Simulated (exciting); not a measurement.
# Electron–core-hole interaction in the Se K spectrum of MgSe, part 3 of 3

How far do the exchange and direct terms reshape the Se K edge of MgSe?

exciting sodium; X-ray absorption, core-level Bethe-Salpeter equation, exchange and statically screened direct term, Tamm-Dancoff, all-electron LAPW+lo LDA.

So far. Step 7 (Direct term alone): Maxima (height): 2.2 eV (1.00) and 13.3 eV (0.48). The spectrum is that of the singlet run within 1 %. Step 8 (A changed run): The input has a fault: far too few empty states in the screening. Against the singlet run the r.m.s. difference is 11 %. The highest maximum lies at 1.8 eV (1.09), against 2.2 eV (1.00). The first bright state moves from 0.54 to 0.50 eV. Too few states underscreen, so the attraction is too strong.

### 9. Coarser mesh

Changed against the first singlet run: k mesh from 4×4×2 to 3×3×1.

input.xml

```
<input>
  <title>MgSe</title>
  <structure speciespath="." autormt="false" epslat="1.0e-5">
    <crystal>
      <basevect>7.9774168758 0.0000000000 0.0000000000</basevect>
      <basevect>-3.9887084380 6.9086456711 0.0000000000</basevect>
      <basevect>0.0000000000 0.0000000000 12.8817297652</basevect>
    </crystal>
    <species speciesfile="Se.xml" rmt="2.300">
      <atom coord="0.3333333333 0.6666666667 0.3766877600"/>
      <atom coord="0.6666666667 0.3333333333 0.8766877600"/>
    </species>
    <species speciesfile="Mg.xml" rmt="2.300">
      <atom coord="0.3333333333 0.6666666667 0.9983122400"/>
      <atom coord="0.6666666667 0.3333333333 0.4983122400"/>
    </species>
  </structure>
  <groundstate do="skip" xctype="LDA_PW" ngridk="4 4 2" rgkmax="7" gmaxvr="14" nempty="8" swidth="0.001" maxscl="100" epsengy="1e-5"/>
  <xs xstype="BSE" ngridk="3 3 1" ngridq="3 3 1" vkloff="0.097 0.273 0.493" rgkmax="7" nempty="40" gqmax="3" lmaxapwwf="5" lmaxemat="2" broad="0.04300" tevout="true">
    <energywindow intv="457.979 459.596" points="439"/>
    <screening screentype="full" nempty="67"/>
    <BSE xas="true" xasspecies="1" xasatom="1" xasedge="K" bsetype="singlet" nstlxas="1 36"/>
    <qpointset>
      <qpoint>0 0 0</qpoint>
    </qpointset>
    <plan>
      <doonly task="xsgeneigvec"/>
      <doonly task="writepmatxs"/>
      <doonly task="scrgeneigvec"/>
      <doonly task="scrwritepmat"/>
      <doonly task="screen"/>
      <doonly task="scrcoulint"/>
      <doonly task="exccoulint"/>
    </plan>
  </xs>
</input>
```

input.xml for the last start (plan only)

```
  <plan>
    <doonly task="bse"/>
  </plan>
```

Started as:

```
$ OMP_NUM_THREADS=1 mpirun -n 2 exciting
$ OMP_NUM_THREADS=2 exciting
```

Numbers of over 12 decimals in the logs are rounded to 6 here.

The program printed:

```text
| EXCITING SODIUM started for task xsgeneigvec ( 301)                          =
One-shot GS runs for BSE calculations
One-shot GS runs for k+qmt/2 grids
Info(xsgeneigvec): Generating eigenvectors for Q-point      1
Info(xsgeneigvec): Generation of eigenvectors finished
| EXCITING SODIUM started for task writepmatxs ( 320)                          =
Info(writepmatxs): Momentum matrix elements finished
| EXCITING SODIUM started for task scrgeneigvec ( 401)                         =
One-shot GS runs for BSE calculations
One-shot GS runs for k+qmt/2 grids
[...]
Info(setup_bse_block): Setting up RR part of hamiltonian
Info(setup_bse_block): Singlet spin state
Info(bse): Diagonalizing RR Hamiltonian (TDA)
Info(bse): Invoking Lapack routine ZHEEVR
       648 eigen solutions found in the interval:
         i1=       1 i2=     648
Info(bse): Writing excition energies and oscillator strengths to text file.
Info(makespectrum_dist): Making spectrum using formula for coupling with time reversed AR basis.
Info(makespectrum_dist): Using formalism for vanishing momentum transfer.
Info(writederived): Writing quantities derived from the macroscopic dielectric function.
Info(bselauncher): Spectrum finished for iqmt=  1
Info(bselauncher): All done for BSE type singlet
```

Elapsed: 9.8 min, on 2 MPI ranks of Intel Xeon at 2.70GHz, shared host.

Wall time by task: xsgeneigvec 5.5 s, writepmatxs 8.9 s, scrgeneigvec 5 s, scrwritepmat 6.5 s, screen 47 s, scrcoulint 51 s, exccoulint 7.6 min, bse 1.5 s.

These settings are cheaper. The spectrum differs from the singlet run by 5 % r.m.s. The first bright state moves from 0.54 to 0.63 eV. The lowest bare transition of this run lies at 1.53 eV, against 1.04. A coarse mesh samples few band energies, and it inflates the long-range part of the attraction.

```tsv
E (eV)	first run	this run
-8.0	0.03	0.03
-7.0	0.03	0.03
-6.0	0.04	0.04
-5.0	0.05	0.05
-4.0	0.07	0.06
-3.0	0.09	0.09
-2.0	0.13	0.13
-1.0	0.22	0.22
0.0	0.44	0.43
1.0	0.79	0.77
2.0	0.99	0.96
3.0	0.93	0.92
4.0	0.82	0.81
5.0	0.70	0.69
6.0	0.57	0.59
7.0	0.49	0.54
8.0	0.43	0.45
9.0	0.43	0.44
10.0	0.45	0.48
11.0	0.46	0.48
12.0	0.46	0.46
13.0	0.48	0.45
14.0	0.47	0.44
15.0	0.44	0.41
16.0	0.42	0.37
17.0	0.38	0.35
18.0	0.34	0.35
```

### 10. From independent particles to the full kernel

```tsv
level	curve passes 0.15 (eV)	highest maximum (eV)	its height
IP	0.5	5.7	0.71
RPA	0.5	5.7	0.71
direct only	-1.7	2.2	1.00
singlet	-1.7	2.2	1.00
```

```tsv
E (eV)	IP	RPA	direct only	singlet
-8.0	0.02	0.02	0.03	0.03
-7.0	0.02	0.02	0.03	0.03
-6.0	0.02	0.02	0.04	0.04
-5.0	0.03	0.03	0.05	0.05
-4.0	0.03	0.03	0.07	0.07
-3.0	0.04	0.04	0.09	0.09
-2.0	0.05	0.05	0.13	0.13
-1.0	0.08	0.08	0.22	0.22
0.0	0.12	0.12	0.44	0.44
1.0	0.20	0.20	0.79	0.79
2.0	0.33	0.33	0.99	0.99
3.0	0.49	0.49	0.93	0.93
4.0	0.61	0.61	0.82	0.82
5.0	0.68	0.68	0.70	0.70
6.0	0.71	0.71	0.57	0.57
7.0	0.63	0.63	0.49	0.49
8.0	0.55	0.55	0.43	0.43
9.0	0.47	0.47	0.43	0.43
10.0	0.46	0.46	0.45	0.45
11.0	0.48	0.48	0.46	0.46
12.0	0.51	0.51	0.46	0.46
13.0	0.52	0.52	0.48	0.48
14.0	0.55	0.55	0.47	0.47
15.0	0.57	0.57	0.44	0.44
16.0	0.57	0.57	0.42	0.42
17.0	0.58	0.58	0.38	0.38
18.0	0.55	0.55	0.34	0.34
```

### 11. Summary of results

- absorber and edge: Se K, atom 1
- surroundings: 4 Mg at 2.57 Å (tetrahedral, site symmetry 3m)
- first bright state: 0.54 eV from the Kohn–Sham onset, on this mesh
- highest maximum: 2.2 eV
- cost of the BSE run: 33 min on 2 MPI ranks of Intel Xeon at 2.70GHz, shared host; the last task ran on as many threads

What this shows: Is a core exciton bound? Undecided on this mesh: the first bright state (over 5 % of the brightest) lies at 0.54 eV from the Kohn–Sham onset and at -0.50 eV from the lowest bare transition of its own mesh; weaker or dark states reach down to -0.06 eV. Exchange alone changes the independent-particle spectrum by 0.0 % r.m.s. Leaving exchange out of the full kernel changes the spectrum by 0.0 % r.m.s. Binding energies aren't converged on 32 k points, and fine structure above the first lines is partly noise of the mesh. The kernel cutoff is low for a compact core orbital, so the effect of exchange is a lower bound. The zero comes from the unshifted 4×4×2 ground-state mesh; it is exact only where the band minimum lies on that mesh. The Kohn–Sham onset, 12474 eV, is no photon energy (tabulated edge of the element: 12658 eV): the scale needs a rigid shift. No quasiparticle correction widens the gap or stretches the bands. Vibrations and energy-dependent lifetimes are left out. The structure is a Materials Project entry, computed there, and may be a hypothetical form.

[Banner, clock and machine lines of the logs are left out without a mark of their own.]

[Logs are printed without paths, hosts, clocks, repeated set-up lines and the standing remarks that a program may print on its own settings, such as how far it seeks lower states.]

[Hosts, paths, dates, database ids (printed as entryN), source tags and the programs' standing remarks are cut or masked in the printed files.]
